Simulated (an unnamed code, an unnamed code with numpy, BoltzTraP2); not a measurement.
# Strain and the band edges of MgO (Periclase), part 2 of 2

What does a small strain do to the gap and valleys of MgO (Periclase)?

unnamed code; DFT PBEsol, scalar-relativistic, plane waves, PAW.

So far. Step 7 (Strained cell: along z, -0.5 %): The run ends at a pressure of 0.47 GPa.

The database entry behind the starting cell differs from later determinations by our own check (about 0.1 % long), so it need not match the best structure at ambient conditions.

### 8. Strained cell: shear along [111], +0.5 % (continued)

From the run's Fermi level; bands 1 to 8 are filled. Levels at the listed points:

| k1 | k2 | k3 | band 6 (eV) | band 7 (eV) | band 8 (eV) | band 9 (eV) | band 10 (eV) | band 11 (eV) |
| --- | --- | --- | --- | --- | --- | --- | --- | --- |
| 0 | 0 | 0 | -2.393 | -2.279 | -2.279 | 2.279 | 13.05 | 13.48 |
| 0 | 0 | 0 | -2.393 | -2.279 | -2.279 | 2.279 | 13.05 | 13.48 |

The run ends at a pressure of -0.31 GPa.

### 9. Strained cell: shear along [111], -0.5 %

The opposite sign, so that central differences cancel the even orders.

The cell differs from the one that the last finished run ended in (a 2.997 → 2.967 Å, b 2.997 → 2.967 Å, c 2.997 → 2.967 Å, α 59.3 → 60.7°, β 59.3 → 60.7°, γ 59.3 → 60.7°).

input.yaml

```yaml
crystal:
  lattice:
    - [-0.021085, 2.0979575, 2.0979575]
    - [2.0979575, -0.021085, 2.0979575]
    - [2.0979575, 2.0979575, -0.021085]
  atoms:
    - { symbol: Mg, position: [0.0, 0.0, 0.0] }
    - { symbol: O, position: [0.5, 0.5, 0.5] }
kpoints:
  mp_grid: { grid: [8, 8, 8] }
hamiltonian:
  xc: pbesol
scf:
  occupations: { method: gaussian, width: 0.01 }
  n_extra_bands: 8
output:
  forces: true
  stress: true
  eigenvalues: true
  eigenstates: { kpoints: [[0.0, 0.0, 0.0], [0.0, 0.0, 0.0]] }
  write_potential: true
  volumetric_format: npy
```

On the command line:

```console
dft run input.yaml --threads 4 --pin off --max-ram 9216MiB --backend cpu --events-out ev --progress --plain --runs-dir out
```

Numbers of over 12 decimals in the logs are rounded to 6 here.

Log:

```text
[...]
Crystal: 2 atoms, lattice volume = 18.746 Å³
Basis set: ecut = 420 eV, 339 PW (Γ), exchange–correlation on 40×40×40 points (8 copies of the dense FFT grid, shifted against one another)
Bands: 16, of which v1, the nominal top of the filled ones, is band 8 counted from 1 (7 counted from 0)
Symmetry: 12 space group operations
[...]
k-points: 65 of 512
[...]
k-point 0: bands = [... 4 lower, -9.2051, 7.9354, 7.9354, 8.0455, 12.5691, 23.4804, 23.4804, 23.9286, ... 4 higher]
  k-point 1: bands = [... 4 lower, -9.0359, 6.9801, 7.8349, 7.9305, 13.4896, 21.8593, 23.8448, 24.2255, ... 4 higher]
  k-point 2: bands = [... 4 lower, -8.5969, 5.2653, 7.6045, 7.6921, 14.9343, 20.3353, 24.3907, 24.6689, ... 4 higher]
  k-point 64: bands = [... 4 lower, -7.8270, 3.3702, 7.2531, 7.2531, 15.6026, 20.5935, 23.9142, 23.9142, ... 4 higher]
[key lines of the parts left out:]
SCF converged after 6 iterations
Free energy (F): -2475.868831 eV
Fermi energy:    10.307329 eV
P = ⅓ Tr σ = -0.3080 GPa (-3.080 kbar)
```

The job ended after 0.52 s (4 threads of Arm Neoverse V2, shared host; peak memory 0.26 GiB).

From the run's Fermi level; bands 1 to 8 are filled. Levels at the listed points:

| k1 | k2 | k3 | band 6 (eV) | band 7 (eV) | band 8 (eV) | band 9 (eV) | band 10 (eV) | band 11 (eV) |
| --- | --- | --- | --- | --- | --- | --- | --- | --- |
| 0 | 0 | 0 | -2.372 | -2.372 | -2.262 | 2.262 | 13.17 | 13.17 |
| 0 | 0 | 0 | -2.372 | -2.372 | -2.262 | 2.262 | 13.17 | 13.17 |

The run ends at a pressure of -0.31 GPa.

### 10. Deformation potentials

Levels of different cells share no zero. Differences between bands need none; single edges are taken against the potential at the nuclei and a deep semicore band.

This step: DFT PBEsol, scalar-relativistic, plane waves, PAW (unnamed code with numpy post-processing).

Numbers from this step:

```yaml
bulk_modulus: 156.1 GPa
conduction_volume_potential: -6.088 eV, from the deepest semicore band
valence_volume_potential: 3.494 eV, from the deepest semicore band
c11: 289.7 GPa
c12: 89 GPa
c44: 144 GPa
shear_deformation_potential_b: 0.73 eV (Bir-Pikus, valence band at Γ)
shear_deformation_potential_d: -4.314 eV (Bir-Pikus, valence band at Γ)
effective_acoustic_potentials: 6.09, 6.12 eV, electrons and holes, as the scattering model takes them: the volume part, with a shear part where a uniaxial potential or b and d were obtained; below cubic symmetry the r.m.s. over the strain directions that were run, each counted once
volume_deformation_potential_of_the_gap: -9.581 eV, dE_gap/dlnV
pressure_coefficient_of_the_gap: 61.4 meV/GPa
```

Central differences at +-0.005; hydro per unit volume strain; trig: xy = yz = xz; mean over a degenerate set; potential at the nuclei: smooth potential under a Gaussian of 0.2 Å, mean over atoms; neither reference gives absolute potentials. Deformation, by row:

| strain | band | point | kx (Å⁻¹) | ky (Å⁻¹) | kz (Å⁻¹) | dE/d(strain), from the electrostatic potential at the nuclei (eV) | the same from the deepest semicore band (eV) | lowest branch less the mean (eV) | highest branch less the mean (eV) |
| --- | --- | --- | --- | --- | --- | --- | --- | --- | --- |
| hydro | conduction | Γ | 0 | 0 | 0 | -7.936 | -6.088 | - | - |
| hydro | valence | Γ | 0 | 0 | 0 | 1.645 | 3.494 | 0 | 0 |
| zz | conduction | Γ | 0 | 0 | 0 | -7.941 | -6.086 | - | - |
| zz | valence | Γ | 0 | 0 | 0 | 1.639 | 3.495 | -0.73 | 1.459 |
| trig | conduction | Γ | 0 | 0 | 0 | -0.017 | -0.019 | - | - |
| trig | valence | Γ | 0 | 0 | 0 | 0.005 | 0.004 | -14.95 | 7.473 |

One per cent more volume, by uniform scaling, moves the gap of 4.60 eV by -96 meV.

### 11. Outcome

```
bulk modulus                            : 156.1 GPa
conduction volume potential             : -6.088 eV, from the deepest semicore band
valence volume potential                : 3.494 eV, from the deepest semicore band
C11                                     : 289.7 GPa
C12                                     : 89 GPa
C44                                     : 144 GPa
shear deformation potential b           : 0.73 eV (Bir-Pikus, valence band at Γ)
shear deformation potential d           : -4.314 eV (Bir-Pikus, valence band at Γ)
effective acoustic potentials           : 6.09, 6.12 eV, electrons and holes, as the scattering model takes them: the volume part, with a shear part where a uniaxial potential or b and d were obtained; below cubic symmetry the r.m.s. over the strain directions that were run, each counted once
volume deformation potential of the gap : -9.581 eV, dE_gap/dlnV
pressure coefficient of the gap         : 61.4 meV/GPa
```

The gap changes by -9.58 eV per unit of uniform volume strain, and by 61 meV per GPa of hydrostatic pressure. Uniform shrinking of the cell opens the gap. Differences between bands need no reference. Shifts of a single edge depend on the reference, and neither one used here is absolute. Without spin–orbit coupling the valence top is threefold; the coupling would split off one band and change the heavy-hole masses. Heavy hole masses rest on level differences of a few meV, which the changing plane-wave count disturbs at this cutoff; they can be off by a quarter.

Computed beside measured:

| quantity | measured | PBEsol |
| --- | --- | --- |
| band gap (least gap) (eV) | 7.83 | 4.60 (-3.23 eV) |

Measured values from arxiv:0908.1581 (2009).

Verdict: The band gap is off by -3.23 eV: a clear miss. Local and semilocal functionals usually give gaps below the measured ones. Zero-point and thermal motion shift the measured gap. No cell relaxation is part of this session.

[Launcher and loader lines and one remark on files are left out of these logs.]

[Logs are printed without paths, hosts, clocks, repeated set-up lines and the standing remarks that a program may print on its own settings, such as how far it seeks lower states.]

[Hosts, paths, dates, database ids (printed as entryN), source tags and the programs' standing remarks are cut or masked in the printed files.]
